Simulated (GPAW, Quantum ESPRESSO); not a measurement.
Consider NaHO (Cmcm).

```cif
data_structure
_symmetry_space_group_name_H-M 'P 1'
_symmetry_Int_Tables_number 1
_cell_length_a 5.7055
_cell_length_b 5.7055
_cell_length_c 3.3531
_cell_angle_alpha 90.000
_cell_angle_beta 90.000
_cell_angle_gamma 145.660
_cell_volume 61.57
loop_
_atom_site_label
_atom_site_type_symbol
_atom_site_fract_x
_atom_site_fract_y
_atom_site_fract_z
_atom_site_occupancy
Na1 Na 0.66069 0.33931 0.25000 1
Na2 Na 0.33931 0.66069 0.75000 1
O3 O 0.13047 0.86953 0.75000 1
O4 O 0.86953 0.13047 0.25000 1
H5 H 0.95804 0.04196 0.25000 1
H6 H 0.04196 0.95804 0.75000 1
```

Absorber: atom 3, with 1 H at 0.97 Å, 1 Na at 2.28 Å and 4 Na at 2.40 Å (distorted octahedral, site symmetry m2m). Method: Quantum ESPRESSO XSpectra, LDA, full core hole (charged cell), 24-atom cell with 6.6 Å between holes, 4×4×4 k points, dipole transitions, Lorentzian half width 0.3 eV up to 4 eV, rising linearly to 2.5 eV at 25 eV (counted from xe0, 1.1 eV below the zero used here).

**Question.** Where do the maxima of the O K edge fall?

Main maxima up to 24 eV above the zero (height): 1.0 eV (1.71), 2.6 eV (1.21), 4.7 eV (1.55), 6.4 eV (1.55) and 13.6 eV (1.05). A K edge sees empty p states on the absorber. The total-energy difference plus the lowest empty eigenvalue puts the zero at 534.58 eV. One term is added: -8.83 eV, since the hole is spin-paired here and a spin-polarised one costs that much less in the free atom (computed apart). The photon energy is then 525.75 eV. The functional and the charged cell's background leave an error in such absolute values: in the free atom LDA prices this hole 4.1 eV below PBE (computed apart), and PBE is itself good to a few eV.

The O K spectrum (energy from the lowest empty level; intensity scaled to a mean of 1 over the first 20 eV; the points at xe0, where the cut of filled states can leave a spike, are interpolated; polarised curves are means over the symmetry-equivalent atoms):

```csv
E (eV),isotropic,ε ∥ x,ε ∥ y,ε ∥ z
-2.0,0.05,0.02,0.09,0.02
-1.5,0.06,0.02,0.13,0.02
-1.0,0.08,0.03,0.19,0.03
-0.5,0.13,0.04,0.33,0.04
0.0,0.28,0.05,0.75,0.05
0.5,0.77,0.08,2.15,0.08
1.0,1.66,0.12,4.76,0.11
1.5,0.80,0.14,2.11,0.15
2.0,0.61,0.32,1.14,0.38
2.5,1.17,0.72,1.97,0.83
3.0,1.06,0.75,1.60,0.81
3.5,1.16,0.84,1.55,1.10
4.0,1.31,1.06,1.96,0.91
4.5,1.53,0.98,2.62,0.99
5.0,1.50,0.98,2.54,0.97
5.5,1.43,1.06,2.02,1.22
6.0,1.49,1.25,1.74,1.50
6.5,1.54,1.47,1.56,1.58
7.0,1.35,1.45,1.29,1.31
7.5,1.15,1.29,1.08,1.08
8.0,0.97,1.06,0.90,0.95
8.5,0.80,0.85,0.78,0.78
9.0,0.71,0.74,0.73,0.65
9.5,0.68,0.73,0.72,0.59
10.0,0.70,0.80,0.75,0.57
10.5,0.77,0.92,0.81,0.60
11.0,0.83,0.95,0.87,0.66
11.5,0.85,0.89,0.93,0.74
12.0,0.89,0.82,1.03,0.82
12.5,0.95,0.80,1.16,0.90
13.0,1.02,0.80,1.29,0.96
13.5,1.05,0.79,1.37,0.99
14.0,1.03,0.76,1.38,0.97
14.5,0.98,0.71,1.31,0.93
15.0,0.93,0.68,1.23,0.88
15.5,0.89,0.67,1.14,0.85
16.0,0.86,0.69,1.06,0.82
16.5,0.85,0.72,1.01,0.80
17.0,0.85,0.77,0.98,0.79
17.5,0.85,0.81,0.97,0.78
18.0,0.86,0.84,0.96,0.77
18.5,0.86,0.86,0.95,0.77
19.0,0.85,0.87,0.93,0.76
19.5,0.84,0.87,0.91,0.74
20.0,0.82,0.85,0.89,0.73
20.5,0.80,0.82,0.87,0.72
21.0,0.78,0.78,0.85,0.71
21.5,0.75,0.74,0.83,0.70
22.0,0.73,0.70,0.79,0.69
22.5,0.70,0.66,0.76,0.68
23.0,0.67,0.63,0.72,0.66
23.5,0.64,0.60,0.67,0.64
24.0,0.61,0.58,0.63,0.62
24.5,0.59,0.57,0.60,0.59
25.0,0.57,0.56,0.56,0.57
25.5,0.55,0.55,0.54,0.55
26.0,0.53,0.53,0.52,0.54
26.5,0.52,0.52,0.50,0.53
27.0,0.50,0.50,0.49,0.51
27.5,0.49,0.48,0.49,0.51
28.0,0.48,0.47,0.48,0.50
28.5,0.48,0.47,0.48,0.50
29.0,0.48,0.47,0.47,0.49
29.5,0.48,0.47,0.47,0.50
30.0,0.48,0.47,0.46,0.50
30.5,0.48,0.48,0.46,0.50
31.0,0.48,0.48,0.46,0.51
31.5,0.49,0.49,0.46,0.51
32.0,0.49,0.49,0.47,0.50
```

The structure is a computed Materials Project entry and may be a hypothetical form.

Measured cost of the runs behind these results (LDA, NaHO, cutoff 62 Ry), on shared hosts:

| program | run | atoms | k-mesh | core hole | hardware | wall time |
| --- | --- | --- | --- | --- | --- | --- |
| Quantum ESPRESSO's pw.x | SCF | 6 | 8×8×8 | – | 4 MPI ranks of Arm Neoverse V1 | 55 s |
| Quantum ESPRESSO's pw.x | SCF | 24 | 3×3×3 | FCH | 4 MPI ranks of Arm Neoverse V1 | 2.2 min |
| Quantum ESPRESSO's xspectra.x | a stored spectrum broadened anew | 24 | 4×4×4 | FCH | 1 thread of Arm Neoverse V1 | 6.3 s |

Each time is that of one step. Some steps read the files of earlier runs, which need not all be listed here.

[Banner, clock and machine lines of the logs are left out without a mark of their own.]

[Logs are printed without paths, hosts, clocks, repeated set-up lines and the standing remarks that a program may print on its own settings, such as how far it seeks lower states.]

[Hosts, paths, dates, database ids (printed as entryN), source tags and the programs' standing remarks are cut or masked in the printed files.]

[Lists of maxima count a maximum above −3 eV only where it reaches 4 % of the highest in the window and stands out from its surroundings by 2 % of it (1.5 % where it reaches 55 %); shoulders and weaker maxima are passed over, and of the rest the first, up to two pre-edge ones and the few strongest are named.]

[This study's Quantum ESPRESSO runs used version 7.5.]
